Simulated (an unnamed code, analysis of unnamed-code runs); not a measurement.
# Moving an added hole between V sites in VF3 (C2/c), part 2 of 3

Aim: the energy barrier that a trapped hole meets when it moves from one V atom to another one nearby in VF3 (C2/c). The model is a cell of 64 host atoms.

unnamed code; plane-wave PAW DFT, PBEsol+U; relaxation of all atoms of a supercell at fixed charge in a uniform background; PAW set soft_1.

So far. Step 2 (The cell without the carrier): The largest displacement from an ideal site is 0.012 Å.

**3. The hole on the first site**

The nearest neighbour or neighbours of the site start displaced and the site's starting moment is changed by the carrier's spin, since a carrier doesn't trap itself in the undistorted lattice.

A.relax/input.yaml reads:

```yaml
crystal:
  lattice:
    - [10.25953923, 0.03798535, 0.03657112]
    - [5.09417331, 8.90561055, 0.04289866]
    - [5.08276584, 2.95328256, 9.05146982]
  atoms:
    - { symbol: V, position: [0.250452, 0.249906, 0.249487], spin: 2.0 }
    - { symbol: V, position: [0.000393, -9.6e-05, -0.000438], spin: -2.0 }
    - { symbol: F, position: [0.375525, 0.068854, 0.374411] }
    - { symbol: F, position: [0.431462, 0.318891, 0.124417] }
    - { symbol: F, position: [0.181537, 0.374859, 0.374568] }
    - { symbol: F, position: [0.125291, 0.431002, 0.124658] }
    - { symbol: F, position: [0.069431, 0.18091, 0.374511] }
    - { symbol: F, position: [0.319321, 0.124956, 0.124416] }
    - { symbol: V, position: [0.250396, 0.249898, 0.749567], spin: 2.0 }
    - { symbol: V, position: [0.000459, -0.000101, 0.499496], spin: -2.0 }
    - { symbol: F, position: [0.375494, 0.068746, 0.874452] }
    - { symbol: F, position: [0.434762, 0.328263, 0.618084] }
    - { symbol: F, position: [0.181588, 0.374836, 0.874599] }
    - { symbol: F, position: [0.125344, 0.431008, 0.624611] }
    - { symbol: F, position: [0.069342, 0.180952, 0.874631] }
    - { symbol: F, position: [0.319272, 0.124965, 0.624508] }
    - { symbol: V, position: [0.250434, 0.749885, 0.249528], spin: 2.0 }
    - { symbol: V, position: [0.000409, 0.499903, -0.000469], spin: -2.0 }
    - { symbol: F, position: [0.381681, 0.56546, 0.380991] }
    - { symbol: F, position: [0.431457, 0.818852, 0.124492] }
    - { symbol: F, position: [0.181564, 0.87483, 0.374587] }
    - { symbol: F, position: [0.125349, 0.930999, 0.124635] }
    - { symbol: F, position: [0.069403, 0.680928, 0.374537] }
    - { symbol: F, position: [0.319343, 0.624936, 0.124447] }
    - { symbol: V, position: [0.250404, 0.749912, 0.749545], spin: 2.0 }
    - { symbol: V, position: [0.000434, 0.499902, 0.499511], spin: -2.0 }
    - { symbol: F, position: [0.375496, 0.568813, 0.874411] }
    - { symbol: F, position: [0.431442, 0.818908, 0.624531] }
    - { symbol: F, position: [0.181504, 0.87485, 0.874634] }
    - { symbol: F, position: [0.125362, 0.931002, 0.624626] }
    - { symbol: F, position: [0.069365, 0.680925, 0.874581] }
    - { symbol: F, position: [0.328701, 0.61846, 0.618276] }
    - { symbol: V, position: [0.750408, 0.249915, 0.249534], spin: 2.0 }
    - { symbol: V, position: [0.500442, -0.00013, -0.000493], spin: -2.0 }
    - { symbol: F, position: [0.875501, 0.068828, 0.374419] }
    - { symbol: F, position: [0.931461, 0.318874, 0.124469] }
    - { symbol: F, position: [0.672128, 0.381352, 0.380785] }
    - { symbol: F, position: [0.625319, 0.431011, 0.124637] }
    - { symbol: F, position: [0.569347, 0.180974, 0.37461] }
    - { symbol: F, position: [0.819259, 0.124959, 0.124493] }
    - { symbol: V, position: [0.75044, 0.249894, 0.749518], spin: 2.0 }
    - { symbol: V, position: [0.500414, -7.4e-05, 0.499549], spin: -2.0 }
    - { symbol: F, position: [0.875494, 0.06881, 0.874458] }
    - { symbol: F, position: [0.931454, 0.318874, 0.624543] }
    - { symbol: F, position: [0.681548, 0.374881, 0.874559] }
    - { symbol: F, position: [0.61912, 0.434312, 0.618117] }
    - { symbol: F, position: [0.569442, 0.180884, 0.874497] }
    - { symbol: F, position: [0.819368, 0.12493, 0.624448] }
    - { symbol: V, position: [0.750394, 0.749887, 0.249548], spin: 2.0 }
    - { symbol: V, position: [0.500445, 0.499918, -0.000508], spin: -2.0 }
    - { symbol: F, position: [0.875497, 0.568776, 0.374441] }
    - { symbol: F, position: [0.93142, 0.818872, 0.124522] }
    - { symbol: F, position: [0.681516, 0.874841, 0.374611] }
    - { symbol: F, position: [0.625312, 0.930996, 0.124632] }
    - { symbol: F, position: [0.566068, 0.671467, 0.381014] }
    - { symbol: F, position: [0.81925, 0.624948, 0.124494] }
    - { symbol: V, position: [0.750471, 0.749905, 0.749482], spin: 2.0 }
    - { symbol: V, position: [0.500404, 0.499878, 0.499554], spin: -1.0 }
    - { symbol: F, position: [0.875541, 0.568785, 0.874392] }
    - { symbol: F, position: [0.931503, 0.818867, 0.624445] }
    - { symbol: F, position: [0.681609, 0.87481, 0.874584] }
    - { symbol: F, position: [0.625375, 0.931044, 0.624605] }
    - { symbol: F, position: [0.569446, 0.680931, 0.874499] }
    - { symbol: F, position: [0.819304, 0.625014, 0.624374] }
total_charge: 1
basis:
  ecutwfc: 420
  xc_grid: 2
hamiltonian:
  xc: pbesol
  hubbard:
    sites: [{ species: V, l: d, u_eff: 5.0 }]
    projectors: ortho-atomic
  pseudopotentials: { kind: paw, paw: { folder: soft_1 }, xc_functional: pbe }
kpoints:
  mp_grid: { grid: [1, 1, 1] }
magnetization:
  spin_polarized: true
  initial_magnetization: 1
  spin_locking: { lock_magnetization: hard }
scf:
  occupations: { method: fermi_dirac, width: 0.01 }
  max_iter: 120
  lower_state_search: "off"
output:
  forces: true
relax:
  f_tol: 0.015
  max_steps: 70
  escape_saddle: false
checkpoint:
  write: "../A.relax.run"
  compress: false
  write_wavefunctions: true
  write_every: 100000
```

Launch:

```console
$ dft run input.yaml --threads 4 --pin off --max-ram 17899MiB --backend cpu --events-out ev --progress --plain --runs-dir out
```

Numbers of over 12 decimals in the logs are rounded to 6 here.

The log of the run:

```text
[...]
Crystal: 64 atoms, lattice volume = 822.862 Å³
Basis set: ecut = 420 eV, 16029 PW (Γ), exchange–correlation on 144×144×150 points (8 copies of the dense FFT grid, shifted against one another)
Bands: 336, of which v1, the nominal top of the filled ones, is band 272 counted from 1 (271 counted from 0)
Symmetry: 1 space group operations
[...]
k-points: 1
[...]
Starting moments: Σ|m| = 31 μB on 16 of 64 sites
[...]
SCF iter   1: F=—  HF=-84633.710477 eV  |F-HF|=—  |Δ(HF+E_count)|=         —  Δρ=1.33e-1 (↑1.33e-1 ↓1.28e-1)  dr2=5.70e2  dr2_m=1.06e1  M=1.000 μB ∫|m|=44.428 μB  β_m=0.30  ethr=3.10e-3  ⟨swp⟩=5.0  Hψ=2148  notcnv=0  defer=39
[...]
SCF iter  41: F=-84597.436943 eV  HF=-84597.436945 eV  |F-HF|=2.43e-6  |Δ(HF+E_count)|=   1.28e-5  Δρ=1.47e-5 (↑1.47e-5 ↓1.44e-5)  dr2=3.58e-6  dr2_m=1.28e-7  M=1.000 μB ∫|m|=31.580 μB  ethr=6.21e-10  ⟨swp⟩=3.0  Hψ=1760  notcnv=0
SCF 1 converged in 41 iterations: F = -84597.436943 eV  dr2 = 3.58e-6
[...]
relax step   1: F+E_penalty+E_count = -84597.43694295 eV  Δ(F+E_penalty+E_count) = +0.000e0 eV  max|allowed force component| = 3.909e-1 eV/Å  Δτ_max = 0.0000 Å  (41 SCF iters, dr2 threshold 5.63e-6 eV, accepted)
[...]
relax step   2: F+E_penalty+E_count = -84597.52982267 eV  Δ(F+E_penalty+E_count) = -9.288e-2 eV  max|allowed force component| = 1.690e-1 eV/Å  Δτ_max = 0.0198 Å  (13 SCF iters, dr2 threshold 9.55e-6 eV, accepted)
relax step   3: F+E_penalty+E_count = -84597.56198760 eV  Δ(F+E_penalty+E_count) = -3.216e-2 eV  max|allowed force component| = 3.768e-2 eV/Å  Δτ_max = 0.0178 Å  (21 SCF iters, dr2 threshold 1.79e-6 eV, accepted)
relax step   4: F+E_penalty+E_count = -84597.56448046 eV  Δ(F+E_penalty+E_count) = -2.493e-3 eV  max|allowed force component| = 2.593e-2 eV/Å  Δτ_max = 0.0070 Å  (23 SCF iters, accepted)
relax step   5: F+E_penalty+E_count = -84597.56539567 eV  Δ(F+E_penalty+E_count) = -9.152e-4 eV  max|allowed force component| = 1.953e-2 eV/Å  Δτ_max = 0.0056 Å  (22 SCF iters, accepted)
SCF iter   1: F=—  HF=-84597.565085 eV  |F-HF|=—  |Δ(HF+E_count)|=         —  Δρ=1.14e-4 (↑1.14e-4 ↓1.02e-4)  dr2=8.07e-5  dr2_m=8.93e-6  M=1.000 μB ∫|m|=31.598 μB  β_m=0.30  ethr=1.10e-7  ⟨swp⟩=4.0  Hψ=1592  notcnv=0  defer=112
[...]
SCF iter  20: F=-84597.565676 eV  HF=-84597.565676 eV  |F-HF|=4.48e-8  |Δ(HF+E_count)|=   1.21e-6  Δρ=2.53e-6 (↑2.53e-6 ↓2.32e-6)  dr2=9.42e-8  dr2_m=6.74e-9  M=1.000 μB ∫|m|=31.600 μB  ethr=1.24e-11  ⟨swp⟩=4.0  Hψ=2301  notcnv=0
SCF 6 converged in 20 iterations: F = -84597.565676 eV  dr2 = 9.42e-8
relax step   6: F+E_penalty+E_count = -84597.56567618 eV  Δ(F+E_penalty+E_count) = -2.805e-4 eV  max|allowed force component| = 1.470e-2 eV/Å  Δτ_max = 0.0024 Å  (20 SCF iters, accepted)
NSCF: frozen V_eff on 1 k-points
[...]
SCF converged after 20 iterations
[...]
Magnetization: 1.0000 μB (272.0000 up, 271.0000 down)
Absolute magnetization: 31.5971 μB (∫|ρ↑−ρ↓|, with the PAW one-centre terms)
[...]
Per-site moments (μB) at R_I (Å): [(1.536600, 0.803969), (-1.531496, 0.802108), (0.000894168, 0.800142), [... 61 left out ...]
Free energy (F): -84597.565676 eV
[...]
Internal energy: -84597.565676 eV  (E = F + TS)
E sigma→0 (E₀):  -84597.565676 eV
Fermi energy:    4.219650 (↑ 4.445873, ↓ 4.219650) eV
[...]
--- Forces (eV/Å), atoms counted from 1 ---
  atom   1  V      0.00042188     0.00047081    -0.00162880
  atom   2  V      0.00001006     0.00002984     0.00000855
  [... 2 atoms left out ...]
  atom   5  F      0.00262727    -0.00296725    -0.00174647
  [... 3 atoms left out ...]
  atom   9  V      0.00084685     0.00034699    -0.00334256
  [... 2 atoms left out ...]
  atom  12  F      0.00272181     0.00665962    -0.00259478
  [... 1 atom left out ...]
  atom  14  F      0.00194829    -0.00035882     0.00238370
  [... 2 atoms left out ...]
  atom  17  V      0.00328322    -0.00407944     0.00273405
  [... 1 atom left out ...]
  atom  19  F     -0.00600200     0.00527160    -0.00449203
  [... 3 atoms left out ...]
  atom  23  F     -0.00203137     0.00028405     0.00089791
  [... 2 atoms left out ...]
  atom  26  V      0.00002759     0.00001569     0.00000265
  [... 5 atoms left out ...]
  atom  32  F      0.00323724     0.00012221    -0.00079586
  [... 25 atoms left out ...]
  atom  58  V     -0.00000856    -0.00002513    -0.00004158
  [... 6 atoms left out ...]
  max |Σ_I F_I| component: 1.63e-5 eV/Å
--- Band table (eV) ---
[...]
Occupation matrices written to <dir>
--- Relaxed structure (6 steps of the walk, 6 accepted, 0 SCFs on fresh bases) ---
  F+E_penalty+E_count = -84597.56567618 eV   max|allowed force component| = 1.470e-2 eV/Å
  atoms:
    - { symbol: V, position: [0.250482, 0.250037, 0.249120] }
    - { symbol: V, position: [0.000425, -9.967344205539543e-5, -0.000475] }
    [... 2 atoms left out ...]
    - { symbol: F, position: [0.179253, 0.375750, 0.374663] }
    [... 3 atoms left out ...]
    - { symbol: V, position: [0.248519, 0.249630, 0.750991] }
    [... 2 atoms left out ...]
    - { symbol: F, position: [0.437683, 0.327220, 0.618264] }
    [... 1 atom left out ...]
    - { symbol: F, position: [0.129953, 0.428586, 0.622520] }
    [... 2 atoms left out ...]
    - { symbol: V, position: [0.249340, 0.752461, 0.247655] }
    [... 1 atom left out ...]
    - { symbol: F, position: [0.384737, 0.566148, 0.378199] }
    [... 3 atoms left out ...]
    - { symbol: F, position: [0.073032, 0.679400, 0.374042] }
    [... 2 atoms left out ...]
    - { symbol: V, position: [0.000423, 0.499901, 0.499527] }
    [... 5 atoms left out ...]
    - { symbol: F, position: [0.324551, 0.619418, 0.619784] }
    [... 25 atoms left out ...]
    - { symbol: V, position: [0.500424, 0.499901, 0.499526] }
    [... 6 atoms left out ...]
```

Wall time 3.6 min (4 threads of Arm Neoverse V2, shared host); peak memory 1.9 GiB; 14 min of CPU time.

Step by step:

```
step  energy less that of the first step (eV)  largest force component (eV/Å)
   1                                   0.0000                          0.3909
   2                                  -0.0929                          0.1690
   3                                  -0.1250                          0.0377
   4                                  -0.1275                          0.0259
   5                                  -0.1285                          0.0195
   6                                  -0.1287                          0.0147
```

The atoms that moved most (Å):

```
atom      dx      dy      dz  length
 F51  -0.024   0.028   0.019   0.041
 F14   0.024  -0.028  -0.019   0.041
 F37   0.030  -0.013  -0.014   0.036
 F32  -0.030   0.013   0.014   0.035
 F43  -0.005  -0.033   0.005   0.033
 F22   0.005   0.032  -0.006   0.033
 F53  -0.026  -0.016  -0.010   0.033
 F16   0.027   0.016   0.010   0.033
```

The moves above count from the input, in which the site's nearest neighbours were already displaced; the distances below compare with the cell without the carrier.

Distances from V58 without and with the hole:

```
atom  without (Å)  with (Å)
 F12         1.95      1.84
 F55         1.95      1.84
 F46         1.95      1.85
 F19         1.95      1.85
 F32         1.95      1.88
 F37         1.95      1.88
```

The largest changes of the moments are 0.77 μB on V58, -0.02 μB on V49 and -0.02 μB on V9. The largest part sits on the chosen site.

**4. The hole on the second site**

The same start is made on the second site, to get the end of the hop.

B.relax/input.yaml reads:

```yaml
crystal:
  lattice:
    - [10.25953923, 0.03798535, 0.03657112]
    - [5.09417331, 8.90561055, 0.04289866]
    - [5.08276584, 2.95328256, 9.05146982]
  atoms:
    - { symbol: V, position: [0.250452, 0.249906, 0.249487], spin: 2.0 }
    - { symbol: V, position: [0.000393, -9.6e-05, -0.000438], spin: -2.0 }
[... 9 atom lines left out ...]
    - { symbol: F, position: [0.431465, 0.318834, 0.62455] }
[... 1 atom line left out ...]
    - { symbol: F, position: [0.119128, 0.434316, 0.618102] }
[... 4 atom lines left out ...]
    - { symbol: F, position: [0.375466, 0.568768, 0.374482] }
[... 3 atom lines left out ...]
    - { symbol: F, position: [0.066105, 0.671499, 0.381003] }
[... 2 atom lines left out ...]
    - { symbol: V, position: [0.000434, 0.499902, 0.499511], spin: -1.0 }
[... 31 atom lines left out ...]
    - { symbol: V, position: [0.500404, 0.499878, 0.499554], spin: -2.0 }
[... 5 atom lines left out ...]
    - { symbol: F, position: [0.828729, 0.618494, 0.61818] }
total_charge: 1
basis:
  ecutwfc: 420
  xc_grid: 2
hamiltonian:
  xc: pbesol
  hubbard:
    sites: [{ species: V, l: d, u_eff: 5.0 }]
    projectors: ortho-atomic
  pseudopotentials: { kind: paw, paw: { folder: soft_1 }, xc_functional: pbe }
kpoints:
  mp_grid: { grid: [1, 1, 1] }
magnetization:
  spin_polarized: true
  initial_magnetization: 1
  spin_locking: { lock_magnetization: hard }
scf:
  occupations: { method: fermi_dirac, width: 0.01 }
  max_iter: 120
  lower_state_search: "off"
output:
  forces: true
relax:
  f_tol: 0.015
  max_steps: 70
  escape_saddle: false
checkpoint:
  write: "../B.relax.run"
  compress: false
  write_wavefunctions: true
  write_every: 100000
```

The log of the run:

```text
[...]
Crystal: 64 atoms, lattice volume = 822.862 Å³
Basis set: ecut = 420 eV, 16029 PW (Γ), exchange–correlation on 144×144×150 points (8 copies of the dense FFT grid, shifted against one another)
Bands: 336, of which v1, the nominal top of the filled ones, is band 272 counted from 1 (271 counted from 0)
Symmetry: 1 space group operations
[...]
k-points: 1
[...]
Starting moments: Σ|m| = 31 μB on 16 of 64 sites
[...]
SCF iter   1: F=—  HF=-84633.710637 eV  |F-HF|=—  |Δ(HF+E_count)|=         —  Δρ=1.33e-1 (↑1.33e-1 ↓1.28e-1)  dr2=5.70e2  dr2_m=1.06e1  M=1.000 μB ∫|m|=44.428 μB  β_m=0.30  ethr=3.10e-3  ⟨swp⟩=5.0  Hψ=2190  notcnv=0  defer=39
[...]
F+E_penalty+E_count = -84597.56569480 eV   max|allowed force component| = 1.439e-2 eV/Å
  atoms:
    - { symbol: V, position: [0.250395, 0.249416, 0.248604] }
    - { symbol: V, position: [0.000424, -9.97264616366167e-5, -0.000474] }
[...]
- { symbol: F, position: [0.176316, 0.380360, 0.379290] }
[...]
- { symbol: V, position: [0.251501, 0.247352, 0.751390] }
[...]
- { symbol: F, position: [0.427826, 0.320412, 0.624991] }
    [... 1 atom left out ...]
    - { symbol: F, position: [0.116125, 0.433656, 0.620899] }
[...]
- { symbol: V, position: [0.252343, 0.750175, 0.248052] }
    [... 1 atom left out ...]
    - { symbol: F, position: [0.370884, 0.571236, 0.376520] }
[...]
- { symbol: F, position: [0.063148, 0.672528, 0.380812] }
    [... 2 atoms left out ...]
    - { symbol: V, position: [0.000424, 0.499901, 0.499526] }
    [... 5 atoms left out ...]
    - { symbol: F, position: [0.321601, 0.624051, 0.624390] }
    [... 25 atoms left out ...]
    - { symbol: V, position: [0.500424, 0.499901, 0.499526] }
    [... 6 atoms left out ...]
[key lines of the parts left out:]
SCF converged after 20 iterations
Magnetization: 1.0000 μB (272.0000 up, 271.0000 down)
Free energy (F): -84597.565695 eV
Fermi energy:    4.219533 (↑ 4.445900, ↓ 4.219533) eV
```

The job ended after 3.9 min (4 threads; peak memory 1.9 GiB; 15 min of CPU time).

Distances from V26 without and with the hole:

```
atom  without (Å)  with (Å)
 F44         1.95      1.84
 F23         1.95      1.84
 F14         1.95      1.85
 F51         1.95      1.85
  F5         1.95      1.88
 F64         1.95      1.88
```

The largest changes of the moments are 0.77 μB on V26, -0.02 μB on V41 and -0.02 μB on V17. The largest part sits on the chosen site.

[end of part 2 of 3]

[Logs are printed without paths, hosts, clocks, repeated set-up lines and the standing remarks that a program may print on its own settings, such as how far it seeks lower states.]

[Hosts, paths, dates, database ids (printed as entryN), source tags and the programs' standing remarks are cut or masked in the printed files.]
